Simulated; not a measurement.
# Bilayer BN: surface electronic structure, part 2 of 3

How far below the vacuum do the levels of bilayer BN lie, and where along the normal do they sit?

DFT, PBEsol, plane-wave PAW, default files, scalar-relativistic.

So far: The starting structure; The crystal that the slab is cut from; Relaxation.

## 4. Layer-resolved bands, DOS and potential

This is the main run. States are solved along the surface zone's path and weighed by where they lie along the normal, since photoemission sees the top layers.

Contents of input.yaml:

```yaml
crystal:
  lattice:
    - [2.4982400001, 0.0, 0.0]
    - [-1.2491200001, 2.1635393049, 0.0]
    - [0.0, 0.0, 18.31785]
  atoms:
    - { symbol: "N", position: [0.3333333333, 0.6666666667, 0.5894978306] }
    - { symbol: B, position: [0.6666666667, 0.3333333333, 0.5892876767] }
    - { symbol: "N", position: [0.6666666667, 0.3333333333, 0.4105021694] }
    - { symbol: B, position: [0.3333333333, 0.6666666667, 0.4107123233] }
kpoints:
  mp_grid: { grid: [12, 12, 1] }
scf:
  occupations: { method: fermi_dirac, width: 0.02 }
  n_extra_bands: 8
hamiltonian:
  xc: pbesol
  pseudopotentials: { kind: paw }
output:
  forces: true
  write_potential: true
  volumetric_format: []
  efg: { contact_densities: true }
  dos:
    projected: true
    de: 0.05
    e_range: [-30, 12]
    method: { smearing: { sigma: 0.12, scheme: gaussian } }
  eigenstates:
    kpoints:
      - [0.33333333, 0.33333333, 0.0]
      - [0.31666667, 0.31666667, 0.0]
      - [0.3, 0.3, 0.0]
      - [0.28333333, 0.28333333, 0.0]
      - [0.26666667, 0.26666667, 0.0]
      - [0.25, 0.25, 0.0]
      # [... 40 more points ...]
      - [0.36666667, 0.26666667, 0.0]
      - [0.35, 0.3, 0.0]
    e_range: [-8.0, 6.0]
    unfold:
      supercell_matrix: [[1, 0, 0], [0, 1, 0], [0, 0, 1]]
      layers: { axis: 3, edges: [0.1923, 0.455684, 0.544316, 0.545182, 0.807864] }
```

Started as:

```sh
> dft run input.yaml --threads 4 --pin off --max-ram 10240MiB --backend cpu --events-out ev --progress --plain --runs-dir out
```

The job ended after 1.4 s (4 threads of Intel Xeon Platinum 8488C (Sapphire Rapids), shared host; peak memory 0.45 GiB; 4.4 s of CPU time).

This step gave:

- free energy: -1067.5424 eV
- Fermi energy: 0.1224 eV
- share of occupied states in no projected shell: 0.0056 of the occupied states in the window
- ionisation potential, upper face: 5.913 eV
- ionisation potential, lower face: 5.913 eV
- gap on the path: 4.382 eV

A(k,E), total over k along the path and E. Zero: valence-band maximum.

Ten even steps from '0' (0.01 eV⁻¹) to '9' (3.70 eV⁻¹), each cell a mean:
```
000004522035553112450000000000
000023243211111233332000000000
000130024333233333003100000000
001410002333333320001310000000
134100000133333200000223333321
531000000001110000000023333345
000000000000000000000001100000
000000000000000000000000000000
000000000000000000000000000000
000000000000000000000000000000
000000000000000000000000000000
000000000000000000000000000000
320000000000000000000000000123
343000000000000000000011223443
002210000013641000000233333100
000220000279898300002221100000
000122103651014651022200000000
000012235510000435632000000000
000002465200000154574100000000
000002645210001254313555400000
000014252122222125100011241000
000140311211001222300000024000
```
Columns: k along the path (Å⁻¹) from 0 to 3.97; rows upwards: E (eV) from -5.49 to 7.91.

A(k,E), top over k along the path and E. Zero: valence-band maximum.

Ten even steps from '_' (0.00 eV⁻¹) to '@' (1.83 eV⁻¹), each cell a mean:
```
__________--==..____..::::::..______--==____________________
________::::..--..______________..::--::::__________________
______..--____..--..__________..::::____::..________________
____..--________..::::::..::::--::______..::..______________
..::--..__________..::::::::::..__________..::::::::::::::..
==--..________________......________________::::::::::----==
____________________________________________________________
____________________________________________________________
____________________________________________________________
____________________________________________________________
____________________________________________________________
____________________________________________________________
--::__________________________________________________..::--
------______________________________________....::::--==----
____::::..__________..--**==..____________..--------::..____
______::::________::##@@%%@@%%--________::::::....__________
________::::____--**++..__..==**++..__::::::________________
________..::::--++==..________==--++++::::__________________
__________..==**++::__________..==--++##==..________________
__________::++==++::..________::++--::..--++++++==__________
________..==::++::..::::::::::....++..______....::==..______
______..==__--....::..______..::..::--____________::==______
```
Columns: k along the path (Å⁻¹) from 0 to 3.97; rows upwards: E (eV) from -5.49 to 7.91.

A(k,E), middle over k along the path and E. Zero: valence-band maximum.

Values in eV⁻¹, 12 rows by 16 columns, each cell a mean:
```
0.003 0.007 0.107 0.159 0.071 0.098 0.163 0.140 0.058 0.117 0.205 0.015 0.004 0.004 0.004 0.003
0.011 0.070 0.123 0.026 0.100 0.071 0.068 0.070 0.085 0.077 0.073 0.113 0.016 0.014 0.013 0.010
0.187 0.171 0.013 0.004 0.024 0.102 0.113 0.112 0.063 0.008 0.008 0.137 0.152 0.153 0.181 0.180
0.068 0.016 0.003 0.002 0.003 0.010 0.019 0.014 0.005 0.003 0.003 0.019 0.125 0.123 0.084 0.077
0.008 0.005 0.002 0.002 0.002 0.003 0.004 0.004 0.002 0.002 0.002 0.004 0.009 0.009 0.008 0.008
0.007 0.004 0.002 0.002 0.001 0.002 0.002 0.002 0.001 0.001 0.002 0.003 0.005 0.005 0.005 0.007
0.047 0.011 0.003 0.002 0.001 0.002 0.002 0.002 0.002 0.002 0.002 0.004 0.008 0.010 0.020 0.050
0.116 0.103 0.014 0.003 0.002 0.004 0.007 0.005 0.003 0.002 0.005 0.031 0.085 0.114 0.141 0.113
0.008 0.072 0.091 0.012 0.007 0.027 0.028 0.030 0.015 0.006 0.036 0.119 0.095 0.062 0.018 0.007
0.002 0.007 0.098 0.085 0.038 0.018 0.004 0.008 0.029 0.058 0.121 0.053 0.008 0.006 0.003 0.002
0.001 0.002 0.018 0.141 0.101 0.043 0.015 0.026 0.074 0.128 0.083 0.023 0.020 0.010 0.002 0.001
0.001 0.002 0.028 0.045 0.140 0.118 0.066 0.093 0.144 0.096 0.008 0.004 0.005 0.019 0.009 0.001
```
Columns: k along the path (Å⁻¹) from 0 to 3.97; rows upwards: E (eV) from -5.49 to 7.91.

Peaks of A(k,E) at the labelled points: for each region the eleven nearest the zero at most, each over 6 % of that point's highest, and the highest may be left out; weight and spread sum the levels within three half widths or 0.3 eV, so near peaks share levels. Peaks of the spectral function:

| point | weight on | E (eV) | A (1/eV) | weight near the peak | rms spread of levels (eV) |
| --- | --- | --- | --- | --- | --- |
| K | total | -0.01 | 3.185 | 2 | 0 |
| K | total | 4.71 | 3.186 | 2 | 0 |
| K | top | -0.01 | 1.422 | 0.893 | 0 |
| K | top | 4.71 | 1.324 | 0.831 | 0 |
| K | middle | -0.01 | 0.324 | 0.203 | 0 |
| K | middle | 4.71 | 0.518 | 0.325 | 0 |
| Γ | total | -4.71 | 1.615 | 1 | 0 |
| Γ | total | -1.27 | 6.359 | 4 | 0.011 |
| Γ | total | 4.93 | 1.813 | 2 | 0.298 |
| Γ | total | 5.51 | 1.903 | 2 | 0.298 |
| Γ | total | 6.21 | 1.805 | 1 | 0 |
| Γ | total | 7.71 | 3.227 | 2 | 0.006 |
| Γ | top | -4.71 | 0.729 | 0.451 | 0 |
| Γ | top | -1.27 | 3.143 | 1.978 | 0.011 |
| Γ | top | 4.93 | 0.671 | 0.781 | 0.298 |
| Γ | top | 5.51 | 0.723 | 0.781 | 0.298 |
| Γ | top | 7.71 | 0.644 | 0.398 | 0.006 |
| Γ | middle | -4.71 | 0.147 | 0.092 | 0 |
| Γ | middle | -1.27 | 0.065 | 0.04 | 0.011 |
| Γ | middle | 4.91 | 0.245 | 0.15 | 0 |
| Γ | middle | 6.23 | 0.13 | 0.073 | 0 |
| Γ | middle | 7.71 | 0.401 | 0.25 | 0.002 |
| M | total | -4.11 | 3.169 | 2 | 0.019 |
| M | total | -1.19 | 1.787 | 2 | 0.284 |
| M | total | -0.63 | 1.783 | 2 | 0.284 |
| M | total | 4.43 | 1.697 | 1 | 0 |
| M | total | 5.17 | 1.699 | 1 | 0 |
| M | top | -4.11 | 1.561 | 0.986 | 0.019 |
| M | top | -1.19 | 0.767 | 0.881 | 0.284 |
| M | top | -0.63 | 0.807 | 0.881 | 0.284 |
| M | top | 4.43 | 0.655 | 0.383 | 0 |
| M | top | 5.17 | 0.726 | 0.43 | 0 |
| M | middle | -4.11 | 0.044 | 0.027 | 0.019 |
| M | middle | -1.19 | 0.243 | 0.227 | 0.275 |
| M | middle | -0.65 | 0.16 | 0.227 | 0.275 |
| M | middle | 4.41 | 0.376 | 0.228 | 0 |
| M | middle | 5.17 | 0.237 | 0.134 | 0 |

The DOS has structure finer than the step of the table below, so its rows give means over 1 eV, whole bins alone (the curve runs from -19.5 to 10.4 eV). Peaks (eV: height): total -14.6: 3.47, -4.2: 3.50, -3.6: 3.35, 10.1: 3.27; N 2p -4.2: 2.28, -3.6: 2.17, -1.5: 1.86, -0.7: 1.83; B 2p -14.6: 1.28, -3.6: 1.11, 4.7: 1.45, 5.2: 1.52; B 2s -17.2: 0.290, -8.7: 0.381, -8.1: 0.319, 10.1: 0.427; N 2s -16.1: 0.741, -15.3: 0.950, -14.6: 1.92, -14.2: 0.936.

The DOS by E, zero at the valence-band maximum; means over each step; values in states/eV/cell:

| E (eV) | total | N 2p | B 2p | B 2s | N 2s |
| --- | --- | --- | --- | --- | --- |
| -18 | 0.109 | 9.6e-4 | 0.00548 | 0.0434 | 0.0582 |
| -17 | 0.802 | 0.0266 | 0.138 | 0.225 | 0.405 |
| -16 | 0.800 | 0.0394 | 0.225 | 0.130 | 0.397 |
| -15 | 1.47 | 0.0454 | 0.512 | 0.112 | 0.781 |
| -14 | 0.823 | 0.00705 | 0.317 | 0.0221 | 0.470 |
| -13 | 3.8e-6 | 0 | 1.5e-6 | 0 | 2.3e-6 |
| -12 | 0 | 0 | 0 | 0 | 0 |
| -11 | 0 | 0 | 0 | 0 | 0 |
| -10 | 0 | 0 | 0 | 0 | 0 |
| -9 | 0.527 | 0.355 | 0.0563 | 0.104 | 0.00732 |
| -8 | 1.35 | 0.865 | 0.251 | 0.182 | 0.0424 |
| -7 | 0.768 | 0.499 | 0.115 | 0.112 | 0.0384 |
| -6 | 0.949 | 0.607 | 0.188 | 0.116 | 0.0302 |
| -5 | 1.52 | 0.953 | 0.428 | 0.100 | 0.0247 |
| -4 | 2.27 | 1.48 | 0.694 | 0.0619 | 0.0226 |
| -3 | 1.59 | 1.09 | 0.451 | 0.0316 | 0.0138 |
| -2 | 1.32 | 0.966 | 0.340 | 0.00679 | 0.00291 |
| -1 | 1.31 | 1.07 | 0.223 | 3.6e-5 | 3.1e-4 |
| 0 | 0.391 | 0.369 | 0.0195 | 1.3e-5 | 2.1e-5 |
| 1 | 0 | 0 | 0 | 0 | 0 |
| 2 | 0 | 0 | 0 | 0 | 0 |
| 3 | 0 | 0 | 0 | 0 | 0 |
| 4 | 0.0607 | 0.00387 | 0.0534 | 4.9e-6 | 6.2e-5 |
| 5 | 1.28 | 0.123 | 1.000 | 0.0184 | 0.0138 |
| 6 | 1.22 | 0.151 | 0.559 | 0.0354 | 0.0409 |
| 7 | 1.31 | 0.203 | 0.521 | 0.0305 | 0.0407 |
| 8 | 1.47 | 0.174 | 0.370 | 0.0667 | 0.0726 |
| 9 | 1.54 | 0.121 | 0.255 | 0.0987 | 0.0778 |

Simulated valence spectra by photon energy, shown to 13 eV, since a deeper line would dwarf them at some energies; the 100 % can be that line's tail at the edge; this run's widths, added to any smearing of the DOS itself: Gaussian 0.3 eV, Lorentzian 0.1 eV plus 0.05 an eV of depth. The intensity by binding energy, zero at the valence-band maximum; values in % of the maximum within 13 eV:

| binding energy (eV) | 21.2 eV | 150 eV | 1486.7 eV | 5414.7 eV | 5950 eV |
| --- | --- | --- | --- | --- | --- |
| -1 | 1.60 | 1.80 | 2.28 | 2.30 | 2.29 |
| 0 | 27.7 | 29.3 | 20.0 | 9.93 | 9.38 |
| 1 | 46.9 | 46.9 | 31.6 | 15.5 | 14.6 |
| 2 | 63.6 | 61.8 | 45.2 | 26.1 | 25.1 |
| 3 | 72.7 | 71.4 | 60.8 | 43.7 | 42.6 |
| 4 | 92.2 | 90.6 | 82.9 | 64.4 | 63.1 |
| 5 | 58.7 | 62.4 | 74.5 | 70.8 | 70.2 |
| 6 | 44.3 | 53.0 | 80.7 | 87.2 | 87.1 |
| 7 | 37.1 | 47.3 | 80.8 | 91.5 | 91.6 |
| 8 | 50.5 | 60.5 | 90.6 | 96.2 | 95.9 |
| 9 | 20.5 | 26.2 | 41.6 | 45.0 | 44.9 |
| 10 | 3.23 | 5.48 | 14.4 | 18.9 | 19.0 |
| 11 | 1.45 | 4.25 | 16.5 | 23.4 | 23.6 |
| 12 | - | 5.65 | 27.2 | 39.8 | 40.3 |

Maxima picked by a test of local sharpness, so broad peaks and shoulders can be missing; peaks within 0.45 eV of a curve's cut are left out. Valence peaks, by row, the first 40 of 47 rows:

| photon energy (eV) | binding energy (eV) | height (% of the maximum within 13 eV) | main shell | its share (%) |
| --- | --- | --- | --- | --- |
| 21.2 | 8.137 | 52.25 | N 2p | 82.96 |
| 21.2 | 6.787 | 41.58 | N 2p | 84.22 |
| 21.2 | 5.287 | 62.85 | N 2p | 80.08 |
| 21.2 | 4.187 | 100 | N 2p | 80.03 |
| 21.2 | 3.637 | 88.15 | N 2p | 79.48 |
| 21.2 | 2.787 | 83.22 | N 2p | 82.23 |
| 21.2 | 1.487 | 82.35 | N 2p | 86.36 |
| 21.2 | 0.6871 | 70.92 | N 2p | 92.62 |
| 150 | 14.59 | 93.28 | N 2s | 89.85 |
| 150 | 8.137 | 62.51 | N 2p | 74.26 |
| 150 | 6.787 | 52.53 | N 2p | 71.39 |
| 150 | 5.287 | 67.67 | N 2p | 79.65 |
| 150 | 4.187 | 100 | N 2p | 85.69 |
| 150 | 3.637 | 84.05 | N 2p | 89.25 |
| 150 | 2.787 | 81.4 | N 2p | 90.01 |
| 150 | 1.487 | 80.21 | N 2p | 94.93 |
| 150 | 0.6871 | 72.26 | N 2p | 97.34 |
| 1487 | 14.59 | 520.3 | N 2s | 96.73 |
| 1487 | 8.137 | 92.21 | B 2s | 35.7 |
| 1487 | 6.837 | 88.57 | N 2s | 43.7 |
| 1487 | 5.937 | 82.1 | N 2s | 39.35 |
| 1487 | 5.337 | 84.55 | N 2p | 40.43 |
| 1487 | 4.237 | 100 | N 2p | 54.27 |
| 1487 | 2.787 | 67.22 | N 2p | 69.36 |
| 1487 | 1.487 | 53.86 | N 2p | 89.96 |
| 1487 | 0.6871 | 47.47 | N 2p | 94.28 |
| 5415 | 14.59 | 775.3 | N 2s | 97.56 |
| 5415 | 8.087 | 97.17 | N 2s | 45.79 |
| 5415 | 7.687 | 95.45 | N 2s | 54.31 |
| 5415 | 6.837 | 100 | N 2s | 58.17 |
| 5415 | 5.937 | 88.29 | N 2s | 54.99 |
| 5415 | 5.387 | 83.12 | N 2s | 50.57 |
| 5415 | 4.237 | 84.62 | N 2s | 49.74 |
| 5415 | 2.837 | 46.54 | N 2p | 40.95 |
| 5415 | 1.787 | 28.07 | N 2p | 57.95 |
| 5415 | 0.6871 | 21.77 | N 2p | 84.93 |
| 5950 | 14.59 | 784.3 | N 2s | 97.6 |
| 5950 | 8.087 | 96.83 | N 2s | 46.5 |
| 5950 | 7.687 | 95.35 | N 2s | 55.02 |
| 5950 | 6.837 | 100 | N 2s | 58.87 |

From the valence-band maximum. Table of planar mean, electrostatic potential by z:

| z (Å) | planar mean, electrostatic potential (eV) |
| --- | --- |
| 0.0 | 5.91 |
| 0.5 | 5.91 |
| 1.0 | 5.91 |
| 1.5 | 5.91 |
| 2.0 | 5.91 |
| 2.5 | 5.91 |
| 3.0 | 5.91 |
| 3.5 | 5.91 |
| 4.0 | 5.91 |
| 4.5 | 5.91 |
| 5.0 | 5.90 |
| 5.5 | 5.85 |
| 6.0 | 5.54 |
| 6.5 | 3.81 |
| 7.0 | -6.66 |
| 7.5 | -23.2 |
| 8.0 | -8.54 |
| 8.5 | 3.49 |
| 9.0 | 5.35 |
| 9.5 | 5.03 |
| 10.0 | 1.38 |
| 10.5 | -16.6 |
| 11.0 | -20.1 |
| 11.5 | -0.492 |
| 12.0 | 4.80 |
| 12.5 | 5.71 |
| 13.0 | 5.88 |
| 13.5 | 5.91 |
| 14.0 | 5.91 |
| 14.5 | 5.91 |
| 15.0 | 5.91 |
| 15.5 | 5.91 |
| 16.0 | 5.91 |
| 16.5 | 5.91 |
| 17.0 | 5.91 |
| 17.5 | 5.91 |
| 18.0 | 5.91 |

(Part 2 of 3 ends here.)

[Logs are printed without paths, hosts, clocks, repeated set-up lines and the standing remarks that a program may print on its own settings, such as how far it seeks lower states.]

[Hosts, paths, dates, database ids (printed as entryN), source tags and the programs' standing remarks are cut or masked in the printed files.]

[Maps of the electrostatic potential energy from the program leave out the sawtooth potential of an applied field or a dipole correction, so their vacuum need not be flat; work functions include it.]
